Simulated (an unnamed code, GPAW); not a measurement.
# Energy-loss spectra of BaCa2As2 (model structure) at finite momentum

What would EELS show for BaCa2As2 (model structure) at finite q? The structure is a model built here, which may or may not match a known phase. It was built so: All Mg replaced by Ca and P replaced by As in the P-3m1 structure of BaMg2P2. The cell is first relaxed with the unnamed code.

Method: DFT, PBE, plane-wave PAW (GPAW data sets), scalar-relativistic, RPA, finite momentum transfer, in GPAW 26.7.0.

## Step 1: The starting structure

Symmetry: P-3m1, No. 164, trigonal system. The conventional cell has a = 4.895 Å, b = 4.895 Å, c = 8.534 Å, α = 90.00°, β = 90.00°, γ = 120.00°. Nearest to Ba lie 6 As at 3.69 Å. As has 4 Ca at 2.93 to 2.95 Å and 3 Ba at 3.69 Å nearest. Nearest to Ca lie 4 As at 2.93 to 2.95 Å. All Mg replaced by Ca and P replaced by As in the P-3m1 structure of BaMg2P2. Farther neighbours are not listed.

## Step 2: Relaxation

Spectra hang on bond lengths, so the cell is first brought to its minimum.

This step: DFT, PBE, plane-wave PAW, default files, scalar-relativistic, relaxation (unnamed code).

The input, input.yaml:

```yaml
crystal:
  lattice:
    - [4.8947606029, 0.0, 0.0]
    - [-2.4473803014, 4.2389870275, 0.0]
    - [0.0, 0.0, 8.53416457]
  atoms:
    - { symbol: Ba, position: [0.0, 0.0, 0.0] }
    - { symbol: As, position: [0.3333333333, 0.6666666667, 0.27875147] }
    - { symbol: As, position: [0.6666666667, 0.3333333333, 0.72124853] }
    - { symbol: Ca, position: [0.3333333333, 0.6666666667, 0.62186273] }
    - { symbol: Ca, position: [0.6666666667, 0.3333333333, 0.37813727] }
kpoints:
  mp_grid: { grid: [5, 5, 3] }
scf:
  occupations: { method: fermi_dirac, width: 0.05 }
hamiltonian:
  xc: pbe
output:
  forces: true
  stress: true
relax:
  f_tol: 0.02
  max_steps: 50
  cell: {}
```

Run with:

```
$ dft run input.yaml --threads 1 --pin off --max-ram 4096MiB --backend cpu --events-out ev --progress --plain --runs-dir out
```

Numbers of over 12 decimals in the logs are rounded to 6 here.

The program printed:

```text
Engine: dft, aarch64-unknown-linux-gnu
Pseudopotentials: kind: paw
Pseudopotential: Ba, paw, valence charge 10, recommended cutoff 420 eV (normal), Ba.paw
Pseudopotential: As, paw, valence charge 15, recommended cutoff 420 eV (normal), As.paw
Pseudopotential: Ca, paw, valence charge 10, recommended cutoff 420 eV (normal), Ca.paw
Functional definition: PBE
  parameter kappa = 0.804
[...]
cell:  # Å, volume = 166.1764 Å³
    - [4.889808, -2.8838252486223378e-11, 0]
    - [-2.444904, 4.234698, 0]
    - [0, 0, 8.025184]
  atoms:
    - { symbol: Ba, position: [0, 0, 0] }
    - { symbol: As, position: [0.333333, 0.666667, 0.255671] }
    - { symbol: As, position: [0.666667, 0.333333, 0.744329] }
    - { symbol: Ca, position: [0.333333, 0.666667, 0.637707] }
    - { symbol: Ca, position: [0.666667, 0.333333, 0.362293] }
[key lines of the parts left out:]
SCF converged after 4 iterations
Free energy (F): -19301.499267 eV
Fermi energy:    6.865917 eV
P = ⅓ Tr σ = 0.0051 GPa (0.051 kbar)
```

It took 30 s on 1 thread of Arm Neoverse V1, shared host; peak memory 0.45 GiB.

Step by step:

| step | energy less that of the first step (eV) | largest force component (eV/Å) | pressure (GPa) | volume (Å³) |
| --- | --- | --- | --- | --- |
| 1 | 0.0000 | 0.7345 | -1.02 | 177.07 |
| 2 | -0.2419 | 0.1108 | -0.91 | 170.79 |
| 3 | -0.2598 | 0.0269 | -0.15 | 166.95 |
| 4 | -0.2605 | 0.0133 | 0.01 | 166.13 |
| 5* | -0.2600 | 0.0133 | 0.01 | 166.13 |
| 6 | -0.2601 | 0.0025 | 0.01 | 166.18 |
| 7* | -0.2601 | 0.0025 | 0.01 | 166.18 |

Relaxation steps marked * repeat the geometry before them on a plane-wave basis chosen anew for their cell, so energy and pressure can jump there.

The run keeps the 12 symmetry operations that it works with, so distortions that break them were not tested.

```
conventional cell, symmetrised  before  after  change
                         a (Å)   4.895  4.890  -0.1 %
                         b (Å)   4.895  4.890  -0.1 %
                         c (Å)   8.534  8.025  -6.0 %
              volume (Å³/atom)   35.41  33.24  -6.2 %
```

The atoms that moved most (Å, as changes of fractional coordinates times the final cell):

| atom | dx | dy | dz | length |
| --- | --- | --- | --- | --- |
| As2 | 0.000 | 0.000 | -0.185 | 0.185 |
| As3 | 0.000 | 0.000 | 0.185 | 0.185 |
| Ca5 | 0.000 | 0.000 | -0.127 | 0.127 |
| Ca4 | 0.000 | 0.000 | 0.127 | 0.127 |

Final coordinates:

```
Ba As Ca
1.0
     4.88981    0.00000    0.00000
    -2.44490    4.23470    0.00000
     0.00000    0.00000    8.02518
Ba As Ca
1 2 2
Direct
  0.00000 0.00000 0.00000
  0.33333 0.66667 0.25567
  0.66667 0.33333 0.74433
  0.33333 0.66667 0.63771
  0.66667 0.33333 0.36229
```

The relaxation ends with a largest force component of 0.0025 eV/Å and a pressure of 0.01 GPa.

## Step 3: Ground state

First the ground state: is it a metal or has it a gap?

This step: DFT, PBE, plane-wave PAW (GPAW data sets), scalar-relativistic, ground state (GPAW 26.7.0).

The input, gs.py:

```python
from ase import Atoms
from ase.dft.bandgap import bandgap
from gpaw import GPAW, PW, FermiDirac

atoms = Atoms(['Ba', 'As', 'As', 'Ca', 'Ca'],
              cell=[[4.889808380470, -0.000000000029, 0.000000000000],
                    [-2.444904190210, 4.234698277140, 0.000000000000],
                    [0.000000000000, 0.000000000000, 8.025184386300]],
              scaled_positions=[[1.000000000000, 0.000000000000, 0.000000000000],
                                [0.333333333333, 0.666666666667, 0.255671193100],
                                [0.666666666667, 0.333333333333, 0.744328806900],
                                [0.333333333333, 0.666666666667, 0.637707252500],
                                [0.666666666667, 0.333333333333, 0.362292747500]],
              pbc=[True, True, True])
atoms.calc = GPAW(mode=PW(500), xc='PBE', kpts={'size': (5, 5, 3), 'gamma': True},
                  occupations=FermiDirac(0.05), maxiter=150, txt='gs.txt')
print('energy (eV)', atoms.get_potential_energy())
print('Fermi level (eV)', atoms.calc.get_fermi_level())
print('valence electrons', atoms.calc.get_number_of_electrons())
print('gap (eV)', bandgap(atoms.calc, output=None)[0])
print('direct gap (eV)', bandgap(atoms.calc, direct=True, output=None)[0])
atoms.calc.write('gs.gpw')
```

Run with:

```
$ OMP_NUM_THREADS=1 python gs.py
```

The program printed:

```text
__  _  _
 | _ |_)|_||  |
 |__||  | ||/\| - 26.7.0

Versions:
  Python: 3.12.14
  ASE:    3.29.0
  Numpy:  2.5.5
  Scipy:  1.18.1
  Libxc:  7.0.0

Input parameters:
  mode=PW(ecut=500.0),
  kpts=MonkhorstPack(size=(5, 5, 3), gamma=True),
  maxiter=150,
  occupations=Occupations(name='fermi-dirac', width=0.05, fixmagmom=False),
  xc=XC(name='PBE')

Diagonalizing LCAO Hamiltonian
Converting LCAO to pw mode

[...]
|         21 |         7.107 |     0.000 |
|         22 |         7.635 |     0.000 |

Gap: 1.511 eV
Transition (v -> c):
  (s=0, k=0, n=19, [0.00, 0.00, 0.00]) -> (s=0, k=8, n=20, [0.40, 0.00, 0.00])
Direct/indirect transitions are different
Direct gap: 1.627 eV
Transition at: (s=0, k=8, n=19, [0.40, 0.00, 0.00])

--- standard output ---
energy (eV) -21.167642
Fermi level (eV) 4.772106
valence electrons 40.0
gap (eV) 1.511007
direct gap (eV) 1.627339
[key lines of the parts left out:]
Converged in 11 steps
Free energy:     -21.167642
dipole moment: (-14.793544, -25.623170, -48.558516)  # |e|*Ang
```

Read-outs, printed or worked out from the files:

```
energy                 : -21.17 eV
Fermi energy           : 4.772 eV
gap on the k-mesh      : 1.511 eV
direct gap on the mesh : 1.627 eV
electrons              : 40
```

There is a gap, 1.51 eV on this mesh (points off the mesh can give less).

## Step 4: Bands for the response

At the fixed density, many empty bands are solved on the mesh of the response, since the spectrum sums over them.

This step: DFT, PBE, plane-wave PAW (GPAW data sets), scalar-relativistic, bands at fixed density (GPAW 26.7.0).

The input, nscf.py:

```python
from ase.dft.bandgap import bandgap
from gpaw import GPAW, FermiDirac

calc = GPAW('gs.gpw').fixed_density(kpts={'size': (8, 8, 4), 'gamma': True}, nbands=79, convergence={'bands': 73},
                                    occupations=FermiDirac(0.001), txt='nscf.txt')
print('gap (eV)', bandgap(calc, output=None)[0])
print('direct gap (eV)', bandgap(calc, direct=True, output=None)[0])
print('top band over the Fermi level (eV)', min(calc.get_eigenvalues(kpt=k)[72] for k in range(len(calc.get_ibz_k_points()))) - calc.get_fermi_level())
calc.write('full.gpw', mode='all')
```

Run with:

```
$ OMP_NUM_THREADS=1 python nscf.py
```

The program printed:

```text
Diagonalizing LCAO Hamiltonian
Converting LCAO to pw mode
convergence criteria:
- Maximum integral of absolute [eigenst]ate change: 4e-08 eV^2 / valence electron
maximum number of iterations: 150

SCF iterations
|iter     |      energy | eigst |  dens |
|iter:   1||             | +3.61 |       |
|iter:   2||             | +2.34 |       |
|iter:   3||             | +1.31 |       |
[...]
|iter:  16||             | -6.80 |       |
|iter:  17||             | -7.34 |       |
|iter:  18||             | -7.51c|       |
SCF steps: 18
  __  _  _
 | _ |_)|_||  |
 |__||  | ||/\| - 26.7.0

Versions:
  Python: 3.12.14
  ASE:    3.29.0
  Numpy:  2.5.5
  Scipy:  1.18.1
  Libxc:  7.0.0

Input parameters:
  mode=PW(ecut=500.0),
  convergence={'bands': 73},
  gpts=array([27, 27, 42]),
  kpts=MonkhorstPack(size=(8, 8, 4), gamma=True),
  maxiter=150,
  nbands=79,
  occupations=Occupations(name='fermi-dirac', width=0.001, fixmagmom=False),
  parallel={},
  xc=XC(name='PBE')

--- standard output ---
gap (eV) 1.402577
direct gap (eV) 1.496314
top band over the Fermi level (eV) 19.762013
```

Read-outs, printed or worked out from the files:

```
gap on the k-mesh      : 1.403 eV
direct gap on the mesh : 1.496 eV
```

## Step 5: Loss at finite momentum

The inverse dielectric function at finite momentum is what electrons and inelastic X-rays measure.

This step: DFT, PBE, plane-wave PAW (GPAW data sets), scalar-relativistic, RPA, finite momentum transfer (GPAW 26.7.0).

The input, eels.py:

```python
import numpy as np
from gpaw.response.df import DielectricFunction

df = DielectricFunction('full.gpw', frequencies={'type': 'nonlinear', 'domega0': 0.03, 'omega2': 8},
                        ecut=60,
                        eta=0.15,
                        nbands=73,
                        txt='df.txt')
for i, q_c in enumerate([[0.1250000000, 0.0000000000, 0.0000000000], [0.2500000000, 0.0000000000, 0.0000000000], [0.5000000000, 0.0000000000, 0.0000000000]]):
    df.get_eels_spectrum(xc='RPA', q_c=np.array(q_c), filename=f'eels_{i}.csv')
```

Run with:

```
$ OMP_NUM_THREADS=1 python eels.py
```

The program printed:

```text
Using integrator: PointIntegrator
NonLinearFrequencyDescriptor(from 0.000 to 62.066 eV, 492 points)
Nonperiodic BCs:  [False False False]
Using integrator: PointIntegrator
NonLinearFrequencyDescriptor(from 0.000 to 62.066 eV, 492 points)
Nonperiodic BCs:  [False False False]

Calculating chi0 body with:
    Ground state adapter containing:
    Number of spins: 1
    Number of kpoints: 256
    Number of irreducible kpoints: 35
    Number of completely occupied states: 20
    Number of partially occupied states: 20

    Linear response parametrization:
    q_c: [0.125, 0.0, 0.0]
    Number of frequency points: 492
    Planewave cutoff: 60.0
    Number of bands: 73
    Number of planewaves: 169
    Broadening (eta): 0.15

Integrating chi0 body.

Symmetries of q_c:
    Direct symmetries (Uq -> q): 2
    Indirect symmetries (TUq -> q): 0
In total 2 allowed symmetries.

144 groups of equivalent kpoints. 43.75% reduction.

Integral kind: spectral function
```

Numbers from this step:

```
centre of weight of the strongest loss peak in the window : 12.24 eV
```

The loss function −Im 1/ε(q,E) has structure finer than the step of the table below, so its rows give means over 1 eV, whole bins alone (the curve runs from 0 to 19.7 eV). Peaks (eV: height): q = 0.19 Å⁻¹ 11.3: 1.40, 15.5: 0.994; q = 0.37 Å⁻¹ 10.9: 1.20, 15.4: 1.00; q = 0.74 Å⁻¹ 7.6: 0.485, 10.7: 0.716, 15.6: 0.986.

The momentum lies along (0.87, 0.50, 0.00); shown as far as the bands summed reach, 20 eV. Loss function −Im 1/ε(q,E) against energy loss; means over each step:

| energy loss (eV) | q = 0.19 Å⁻¹ | q = 0.37 Å⁻¹ | q = 0.74 Å⁻¹ |
| --- | --- | --- | --- |
| 1 | 0.00456 | 0.00373 | 0.00327 |
| 2 | 0.0355 | 0.0269 | 0.0189 |
| 3 | 0.0755 | 0.0749 | 0.0645 |
| 4 | 0.108 | 0.108 | 0.122 |
| 5 | 0.141 | 0.144 | 0.159 |
| 6 | 0.167 | 0.171 | 0.207 |
| 7 | 0.277 | 0.302 | 0.382 |
| 8 | 0.576 | 0.562 | 0.425 |
| 9 | 0.676 | 0.594 | 0.411 |
| 10 | 0.889 | 0.851 | 0.576 |
| 11 | 1.36 | 1.16 | 0.660 |
| 12 | 1.17 | 0.999 | 0.604 |
| 13 | 0.930 | 0.896 | 0.709 |
| 14 | 0.795 | 0.838 | 0.737 |
| 15 | 0.823 | 0.848 | 0.840 |
| 16 | 0.863 | 0.879 | 0.888 |
| 17 | 0.662 | 0.691 | 0.747 |
| 18 | 0.580 | 0.608 | 0.664 |
| 19 | 0.558 | 0.574 | 0.620 |

## Step 6: Outcome

* centre of weight of the strongest loss peak in the window (loss at finite momentum, q = 0.18 per Å): 12.2 eV

At q = 0.19 Å⁻¹ the loss function has distinct maxima near 11.3 eV and 15.5 eV. Heights and fine structure depend on the k-mesh and the broadening typed. Spin-orbit coupling is left out although heavy atoms are present. The window ends at 20 eV, and stronger loss can lie above it. Excitons are missing, and the PBE gap shifts the onset of loss.

[Machine, clock and banner lines and Python warnings are left out of the logs.]

[Logs are printed without paths, hosts, clocks, repeated set-up lines and the standing remarks that a program may print on its own settings, such as how far it seeks lower states.]

[Hosts, paths, dates, database ids (printed as entryN), source tags and the programs' standing remarks are cut or masked in the printed files.]
